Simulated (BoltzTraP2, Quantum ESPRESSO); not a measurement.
# GaN: band edges, effective masses and transport, part 3 of 4

Wanted: the gap, valleys, effective masses and constant-relaxation-time transport of GaN.

Quantum ESPRESSO 7.5; DFT PBEsol, scalar-relativistic, plane waves, PseudoDojo norm-conserving pseudopotentials.

So far, gap on the ground-state mesh (eV): step 2 (a first look on a coarse mesh) 1.95; step 3 (ground state) 1.95.

The database entry behind the starting cell differs from later determinations by our own check (about 0.3 % short, ideal inner coordinate), so it need not match the best structure at ambient conditions.

**4. Bands over the whole zone**

A mesh of 24×24×12 points at fixed density shows where the extrema lie and feeds the interpolation.

nscf.in

```
 &control
  verbosity = 'high'
    calculation='nscf',
    prefix='x',
    outdir='./tmp',
    pseudo_dir='./pseudo',
 /
 &system
  nbnd = 28
    ibrav=0,
    nat=4,
    ntyp=2,
    ecutwfc=84.0,
    occupations='fixed',
 /
 &electrons
  diago_full_acc = .true.
  diago_thr_init = 1.0d-9
    conv_thr=1.0d-12,
    mixing_beta=0.7,
    electron_maxstep=100,
 /
ATOMIC_SPECIES
 Ga     69.7230  Ga.upf
 N      14.0070  N.upf
CELL_PARAMETERS angstrom
     3.180000000    0.000000000    0.000000000
    -1.590000000    2.753961000    0.000000000
     0.000000000    0.000000000    5.166000000
ATOMIC_POSITIONS crystal
 Ga     0.333333000   0.666667000   0.000000000
 Ga     0.666667000   0.333333000   0.500000000
 N      0.333333000   0.666667000   0.375000000
 N      0.666667000   0.333333000   0.875000000
K_POINTS automatic
 24 24 12 0 0 0
```

Started as:

```
$ OMP_NUM_THREADS=1 mpirun -n 8 pw.x -nk 8 -in nscf.in > nscf.out
```

The log of the run:

```text
[banner, memory and clock lines left out]
Program PWSCF v.7.5

     Atomic positions and unit cell read from directory:
     ./tmp/x.save/

     Message from routine setup:
     using ibrav=0 with symmetry is DISCOURAGED, use correct ibrav instead

     G-vector sticks info

     bravais-lattice index     =            0
     lattice parameter (alat)  =       6.0093  a.u.
     unit-cell volume          =     305.3064 (a.u.)^3
     number of atoms/cell      =            4
     number of atomic types    =            2
     number of electrons       =        36.00
     number of Kohn-Sham states=           28
     kinetic-energy cutoff     =      84.0000  Ry
     charge density cutoff     =     336.0000  Ry
     Exchange-correlation= PBESOL
                           (   1   4  10   8   0   0   0)

     celldm(1)=   6.009329  celldm(2)=   0.000000  celldm(3)=   0.000000
     celldm(4)=   0.000000  celldm(5)=   0.000000  celldm(6)=   0.000000

     crystal axes: (cart. coord. in units of alat)
               a(1) = (   1.000000   0.000000   0.000000 )
               a(2) = (  -0.500000   0.866025   0.000000 )
               a(3) = (   0.000000   0.000000   1.624528 )

     reciprocal axes: (cart. coord. in units 2 pi/alat)
               b(1) = (  1.000000  0.577350 -0.000000 )
               b(2) = (  0.000000  1.154700  0.000000 )
               b(3) = (  0.000000 -0.000000  0.615563 )

     PseudoPot. # 1 for Ga read from file:
     ./pseudo/Ga.upf
     Pseudo is Norm-conserving + core correction, Zval = 13.0
     Using radial grid of 1902 points,  6 beta functions with:
                l(1) =   0
                l(2) =   0
                l(3) =   1
                l(4) =   1
                l(5) =   2
                l(6) =   2

     PseudoPot. # 2 for N  read from file:
     ./pseudo/N.upf
     Pseudo is Norm-conserving + core correction, Zval =  5.0
     Using radial grid of 1058 points,  4 beta functions with:
                l(1) =   0
                l(2) =   0
                l(3) =   1
                l(4) =   1

     atomic species   valence    mass     pseudopotential
     Ga               13.00    69.72300     Ga( 1.00)
     N                 5.00    14.00700     N ( 1.00)

     12 Sym. Ops. (no inversion) found ( 6 have fractional translation)

   Cartesian axes

     site n.     atom                  positions (alat units)
         1        Ga     tau(   1) = (  -0.0000005   0.5773506   0.0000000  )
         2        Ga     tau(   2) = (   0.5000005   0.2886749   0.8122642  )
         3        N      tau(   3) = (  -0.0000005   0.5773506   0.6091981  )
         4        N      tau(   4) = (   0.5000005   0.2886749   1.4214623  )

   Crystallographic axes

     site n.     atom                  positions (cryst. coord.)
         1        Ga     tau(   1) = (  0.3333330  0.6666670  0.0000000  )
         2        Ga     tau(   2) = (  0.6666670  0.3333330  0.5000000  )
         3        N      tau(   3) = (  0.3333330  0.6666670  0.3750000  )
         4        N      tau(   4) = (  0.6666670  0.3333330  0.8750000  )

     number of k points=   427
                       cart. coord. in units 2pi/alat
        k(    1) = (   0.0000000   0.0000000   0.0000000), wk =   0.0002894
        k(    2) = (   0.0000000   0.0000000   0.0512969), wk =   0.0005787
        k(    3) = (   0.0000000   0.0000000   0.1025939), wk =   0.0005787
        k(    4) = (   0.0000000   0.0000000   0.1538908), wk =   0.0005787
        k(    5) = (   0.0000000   0.0000000   0.2051878), wk =   0.0005787
        k(    6) = (   0.0000000   0.0000000   0.2564847), wk =   0.0005787
        [...]

                       cryst. coord.
        k(    1) = (   0.0000000   0.0000000   0.0000000), wk =   0.0002894
        k(    2) = (   0.0000000   0.0000000   0.0833333), wk =   0.0005787
        k(    3) = (   0.0000000   0.0000000   0.1666667), wk =   0.0005787
        k(    4) = (   0.0000000   0.0000000   0.2500000), wk =   0.0005787
        k(    5) = (   0.0000000   0.0000000   0.3333333), wk =   0.0005787
        k(    6) = (   0.0000000   0.0000000   0.4166667), wk =   0.0005787
        [...]

     Dense  grid:    31863 G-vectors     FFT dimensions: (  36,  36,  60)

     Dynamical RAM for                 wfc:       1.70 MB

     Dynamical RAM for     wfc (w. buffer):       1.70 MB

     Dynamical RAM for           str. fact:       0.97 MB

     Dynamical RAM for           local pot:       0.00 MB

     Dynamical RAM for          nlocal pot:       3.15 MB

     Dynamical RAM for                qrad:       2.94 MB

     Dynamical RAM for          rho,v,vnew:       3.24 MB

     Dynamical RAM for           G-vectors:       2.07 MB

     Dynamical RAM for          h,s,v(r/c):       0.14 MB

     Dynamical RAM for          <psi|beta>:       0.02 MB

     Dynamical RAM for                 psi:       3.39 MB

     Dynamical RAM for                hpsi:       3.39 MB

     Dynamical RAM for      wfcinit/wfcrot:       3.41 MB

     The potential is recalculated from file :
     ./tmp/x.save/charge-density

     Starting wfcs are   26 randomized atomic wfcs +    2 random wfcs

     Band Structure Calculation
     Davidson diagonalization with overlap

     Computing kpt #:     1  of    54 on this pool

     Computing kpt #:     2  of    54 on this pool

     Computing kpt #:     3  of    54 on this pool

     Computing kpt #:     4  of    54 on this pool

     Computing kpt #:     5  of    54 on this pool

     Computing kpt #:     6  of    54 on this pool

     Computing kpt #:     7  of    54 on this pool

     Computing kpt #:     8  of    54 on this pool

     Computing kpt #:     9  of    54 on this pool

     Computing kpt #:    10  of    54 on this pool

     Computing kpt #:    11  of    54 on this pool

     Computing kpt #:    12  of    54 on this pool

     Computing kpt #:    13  of    54 on this pool

     Computing kpt #:    14  of    54 on this pool

     Computing kpt #:    15  of    54 on this pool

     Computing kpt #:    16  of    54 on this pool

[...]
Computing kpt #:    47  of    54 on this pool

     Computing kpt #:    48  of    54 on this pool

     Computing kpt #:    49  of    54 on this pool

     Computing kpt #:    50  of    54 on this pool

     Computing kpt #:    51  of    54 on this pool

     Computing kpt #:    52  of    54 on this pool

     Computing kpt #:    53  of    54 on this pool

     Computing kpt #:    54  of    54 on this pool

     ethr =  1.00E-09,  avg # of iterations = 26.1

     End of band structure calculation

          k = 0.0000 0.0000 0.0000 (  3995 PWs)   bands (ev):

    -5.3738  -4.4490  -2.9003  -2.8792  -2.8792  -2.8163  -2.8162  -2.6280
    -2.6280  -2.5254  -2.5254  -1.2077   3.4605   9.5973   9.5974  10.6062
    10.6683  10.6684  12.6170  14.9216  19.8308  20.5275  20.5275  21.4551
    22.3838  22.3839  25.1201  26.2537

          k = 0.0000 0.0000 0.0513 (  3989 PWs)   bands (ev):

    -5.3525  -4.4560  -2.8951  -2.8789  -2.8789  -2.8180  -2.8180  -2.6256
    -2.6256  -2.5265  -2.5265  -1.2909   3.6002   9.6146   9.6147  10.3608
    10.6492  10.6492  12.8297  14.9365  19.7802  20.5343  20.5343  21.2620
    22.3134  22.3135  25.2026  26.3500

          k = 0.0000 0.0000 0.1026 (  3971 PWs)   bands (ev):

    -5.2903  -4.4783  -2.8780  -2.8779  -2.8779  -2.8231  -2.8231  -2.6185
    -2.6185  -2.5299  -2.5299  -1.5082   3.9868   9.6656   9.6657   9.7996
    10.5932  10.5932  13.2895  14.9772  19.6400  20.5591  20.5592  20.7893
    22.1229  22.1230  25.4075  26.6310

          k = 0.0000 0.0000 0.1539 (  3952 PWs)   bands (ev):

    -5.1926  -4.5196  -2.8756  -2.8756  -2.8438  -2.8307  -2.8307  -2.6078
    -2.6078  -2.5357  -2.5357  -1.7923   4.5522   9.1070   9.7472   9.7473
    10.5047  10.5047  13.8013  15.0302  19.4442  20.2250  20.6130  20.6131
    21.8594  21.8595  25.6845  27.0763

     [... levels at further points cut ...]
          k = 0.3333 0.5774-0.3078 (  3942 PWs)   bands (ev):

    -4.2863  -4.2863  -2.7636  -2.7636  -2.7441  -2.7441  -2.6068  -2.6068
    -2.5806  -2.5806  -0.7613  -0.7613   4.4180   4.4180   6.3866   6.3866
     9.1507   9.1507  17.1007  17.1007  17.8881  17.8881  19.7219  19.7219
    24.5721  24.5721  24.8575  24.8575

     highest occupied, lowest unoccupied level (ev):    10.6684   12.6170

     XML data file, pseudopotentials, collected wavefunctions
```

Run time: 41 s. Hardware: 8 MPI ranks of Arm Neoverse V2, shared host; peak memory 0.08 GiB; 5.5 min of CPU time.

This step gave:

- gap on the band mesh: 1.949 eV

**5. Effective masses**

The curvature is taken from levels at small steps around each extremum, in 13 directions and at two step lengths.

bands.in, as its differences from nscf.in of step 4:

```diff
@@ -2,3 +2,3 @@
   verbosity = 'high'
-    calculation='nscf',
+    calculation='bands',
     prefix='x',
@@ -34,3 +34,12 @@
  N      0.666667000   0.333333000   0.875000000
-K_POINTS automatic
- 24 24 12 0 0 0
+K_POINTS crystal
+ 106
+   0.000000000  0.000000000  0.000000000 1
+   0.004048902 -0.002024451  0.000000000 1
+   0.000000000  0.003506452  0.000000000 1
+   0.000000000  0.000000000  0.006577555 1
+   0.002863006  0.001047933  0.000000000 1
+   0.002863006 -0.003910939  0.000000000 1
+   0.002863006 -0.001431503  0.004651034 1
+   0.002863006 -0.001431503 -0.004651034 1
+      [... 98 more points cut here ...]
```

Started as:

```
$ OMP_NUM_THREADS=1 mpirun -n 8 pw.x -nk 8 -in bands.in > bands.out
```

The log of the run:

```text
[banner, memory and clock lines left out]
Program PWSCF v.7.5

     Atomic positions and unit cell read from directory:
     ./tmp/x.save/

     Message from routine setup:
     using ibrav=0 with symmetry is DISCOURAGED, use correct ibrav instead

     G-vector sticks info

     bravais-lattice index     =            0
     lattice parameter (alat)  =       6.0093  a.u.
     unit-cell volume          =     305.3064 (a.u.)^3
     number of atoms/cell      =            4
     number of atomic types    =            2
     number of electrons       =        36.00
     number of Kohn-Sham states=           28
     kinetic-energy cutoff     =      84.0000  Ry
     charge density cutoff     =     336.0000  Ry
     Exchange-correlation= PBESOL
                           (   1   4  10   8   0   0   0)

     celldm(1)=   6.009329  celldm(2)=   0.000000  celldm(3)=   0.000000
     celldm(4)=   0.000000  celldm(5)=   0.000000  celldm(6)=   0.000000

     crystal axes: (cart. coord. in units of alat)
               a(1) = (   1.000000   0.000000   0.000000 )
               a(2) = (  -0.500000   0.866025   0.000000 )
               a(3) = (   0.000000   0.000000   1.624528 )

     reciprocal axes: (cart. coord. in units 2 pi/alat)
               b(1) = (  1.000000  0.577350 -0.000000 )
               b(2) = (  0.000000  1.154700  0.000000 )
               b(3) = (  0.000000 -0.000000  0.615563 )

     PseudoPot. # 1 for Ga read from file:
     ./pseudo/Ga.upf
     Pseudo is Norm-conserving + core correction, Zval = 13.0
     Using radial grid of 1902 points,  6 beta functions with:
                l(1) =   0
                l(2) =   0
                l(3) =   1
                l(4) =   1
                l(5) =   2
                l(6) =   2

     PseudoPot. # 2 for N  read from file:
     ./pseudo/N.upf
     Pseudo is Norm-conserving + core correction, Zval =  5.0
     Using radial grid of 1058 points,  4 beta functions with:
                l(1) =   0
                l(2) =   0
                l(3) =   1
                l(4) =   1

     atomic species   valence    mass     pseudopotential
     Ga               13.00    69.72300     Ga( 1.00)
     N                 5.00    14.00700     N ( 1.00)

     12 Sym. Ops. (no inversion) found ( 6 have fractional translation)

   Cartesian axes

     site n.     atom                  positions (alat units)
         1        Ga     tau(   1) = (  -0.0000005   0.5773506   0.0000000  )
         2        Ga     tau(   2) = (   0.5000005   0.2886749   0.8122642  )
         3        N      tau(   3) = (  -0.0000005   0.5773506   0.6091981  )
         4        N      tau(   4) = (   0.5000005   0.2886749   1.4214623  )

   Crystallographic axes

     site n.     atom                  positions (cryst. coord.)
         1        Ga     tau(   1) = (  0.3333330  0.6666670  0.0000000  )
         2        Ga     tau(   2) = (  0.6666670  0.3333330  0.5000000  )
         3        N      tau(   3) = (  0.3333330  0.6666670  0.3750000  )
         4        N      tau(   4) = (  0.6666670  0.3333330  0.8750000  )

     number of k points=   106
                       cart. coord. in units 2pi/alat
        k(    1) = (   0.0000000   0.0000000   0.0000000), wk =   0.0188679
        k(    2) = (   0.0040489   0.0000000   0.0000000), wk =   0.0188679
        k(    3) = (   0.0000000   0.0040489   0.0000000), wk =   0.0188679
        k(    4) = (   0.0000000   0.0000000   0.0040489), wk =   0.0188679
        k(    5) = (   0.0028630   0.0028630   0.0000000), wk =   0.0188679
        k(    6) = (   0.0028630  -0.0028630   0.0000000), wk =   0.0188679
        [...]

                       cryst. coord.
        k(    1) = (   0.0000000   0.0000000   0.0000000), wk =   0.0188679
        k(    2) = (   0.0040489  -0.0020245   0.0000000), wk =   0.0188679
        k(    3) = (   0.0000000   0.0035065   0.0000000), wk =   0.0188679
        k(    4) = (   0.0000000   0.0000000   0.0065776), wk =   0.0188679
        k(    5) = (   0.0028630   0.0010479   0.0000000), wk =   0.0188679
        k(    6) = (   0.0028630  -0.0039109   0.0000000), wk =   0.0188679
        [...]

     Dense  grid:    31863 G-vectors     FFT dimensions: (  36,  36,  60)

     Dynamical RAM for                 wfc:       1.70 MB

     Dynamical RAM for     wfc (w. buffer):       1.70 MB

     Dynamical RAM for           str. fact:       0.97 MB

     Dynamical RAM for           local pot:       0.00 MB

     Dynamical RAM for          nlocal pot:       3.15 MB

     Dynamical RAM for                qrad:       2.94 MB

     Dynamical RAM for          rho,v,vnew:       3.24 MB

     Dynamical RAM for           G-vectors:       2.07 MB

     Dynamical RAM for          h,s,v(r/c):       0.14 MB

     Dynamical RAM for          <psi|beta>:       0.02 MB

     Dynamical RAM for                 psi:       3.39 MB

     Dynamical RAM for                hpsi:       3.39 MB

     Dynamical RAM for      wfcinit/wfcrot:       3.41 MB

     The potential is recalculated from file :
     ./tmp/x.save/charge-density

     Starting wfcs are   26 randomized atomic wfcs +    2 random wfcs

     Band Structure Calculation
     Davidson diagonalization with overlap

     Computing kpt #:     1  of    14 on this pool

     Computing kpt #:     2  of    14 on this pool

     Computing kpt #:     3  of    14 on this pool

     Computing kpt #:     4  of    14 on this pool

     Computing kpt #:     5  of    14 on this pool

     Computing kpt #:     6  of    14 on this pool

     Computing kpt #:     7  of    14 on this pool

     Computing kpt #:     8  of    14 on this pool

     Computing kpt #:     9  of    14 on this pool

     Computing kpt #:    10  of    14 on this pool

     Computing kpt #:    11  of    14 on this pool

     Computing kpt #:    12  of    14 on this pool

     Computing kpt #:    13  of    14 on this pool

     Computing kpt #:    14  of    14 on this pool

     ethr =  1.00E-09,  avg # of iterations = 37.2

     End of band structure calculation

          k = 0.0000 0.0000 0.0000 (  3995 PWs)   bands (ev):

    -5.3738  -4.4490  -2.9003  -2.8792  -2.8792  -2.8163  -2.8162  -2.6280
    -2.6280  -2.5254  -2.5254  -1.2077   3.4605   9.5973   9.5974  10.6062
    10.6683  10.6684  12.6170  14.9216  19.8308  20.5275  20.5275  21.4551
    22.3838  22.3839  25.1201  26.2537

          k = 0.0040 0.0000 0.0000 (  3995 PWs)   bands (ev):

    -5.3736  -4.4490  -2.9002  -2.8792  -2.8792  -2.8162  -2.8162  -2.6281
    -2.6280  -2.5255  -2.5254  -1.2076   3.4607   9.5963   9.5970  10.6060
    10.6669  10.6682  12.6184  14.9225  19.8305  20.5263  20.5279  21.4554
    22.3830  22.3842  25.1189  26.2527

          k = 0.0000 0.0040 0.0000 (  3995 PWs)   bands (ev):

    -5.3736  -4.4490  -2.9002  -2.8792  -2.8792  -2.8162  -2.8162  -2.6281
    -2.6280  -2.5255  -2.5254  -1.2076   3.4607   9.5963   9.5971  10.6060
    10.6669  10.6682  12.6184  14.9225  19.8305  20.5263  20.5278  21.4554
    22.3831  22.3841  25.1189  26.2527

          k = 0.0000 0.0000 0.0040 (  3995 PWs)   bands (ev):

    -5.3736  -4.4490  -2.9002  -2.8792  -2.8792  -2.8163  -2.8163  -2.6280
    -2.6280  -2.5254  -2.5254  -1.2083   3.4614   9.5974   9.5975  10.6045
    10.6682  10.6682  12.6185  14.9217  19.8305  20.5275  20.5276  21.4539
    22.3834  22.3835  25.1206  26.2544

     [... levels at further points cut ...]
          k = 0.0088-0.0088-0.0088 (  3995 PWs)   bands (ev):

    -5.3720  -4.4489  -2.9000  -2.8790  -2.8788  -2.8162  -2.8161  -2.6281
    -2.6280  -2.5257  -2.5254  -1.2094   3.4664   9.5884   9.5952  10.5955
    10.6558  10.6667  12.6367  14.9303  19.8269  20.5164  20.5310  21.4516
    22.3742  22.3845  25.1118  26.2464

     XML data file, pseudopotentials, collected wavefunctions
```

Run time: 11 s. Hardware: 8 MPI ranks; peak memory 0.09 GiB.

This step gave:

| Item | Value |
| --- | --- |
| gap | 1.949 eV |
| least direct gap at the extrema | 1.949 eV |

Principal masses from central differences at 0.008 and 0.03 1/Å; none where several bands meet, where no mass tensor could be fitted or where the gap at the point is too small for a parabola; 0.04 and 0.08 1/Å away from Γ, where the plane-wave count jumps with k. Band extrema:

```tsv
band	point	k1	k2	k3	valleys in the zone	degeneracy	E - E_VBM (eV)	direct gap there (eV)	m1 (m_e)	m2 (m_e)	m3 (m_e)	DOS mass of one valley (m_e)	conductivity mass (m_e)	non-parabolicity (1/eV)
conduction	Γ	0	0	0	1	1	1.949	1.949	0.163	0.177	0.177	0.173	0.172	-
valence	Γ	0	0	0	1	2	0	1.949	-	-	-	-	-	-
```

Cartesian directions of the cell. Directional masses, by row:

```tsv
band	point	branch from the edge	offset from the edge (eV)	m along 100 (m_e)	m along 010 (m_e)	m along 001 (m_e)	m along 110 (m_e)	m along 101 (m_e)	m along 011 (m_e)	m along 111 (m_e)
conduction	Γ	1	0	0.177	0.177	0.163	0.177	0.17	0.17	0.172
valence	Γ	1	0	2.21	2.25	2.03	2.25	2.1	2.13	2.17
valence	Γ	2	0	0.175	0.173	2.03	0.172	0.331	0.323	0.249
valence	Γ	3	0.0622	1.3	1.3	0.144	1.3	0.26	0.26	0.356
```

The band alignment (eV, zero at the valence-band maximum):

```tsv
	energy (eV)
conduction Γ	1.95
valence Γ	0.00
valence Γ	0.00
valence Γ	-0.06
```

The refined gap is 1.949 eV, within a few meV of the value on the ground-state mesh.

(Part 3 of 4 ends here.)

[Launcher and loader lines and one remark on files are left out of these logs.]

[Logs are printed without paths, hosts, clocks, repeated set-up lines and the standing remarks that a program may print on its own settings, such as how far it seeks lower states.]

[Hosts, paths, dates, database ids (printed as entryN), source tags and the programs' standing remarks are cut or masked in the printed files.]
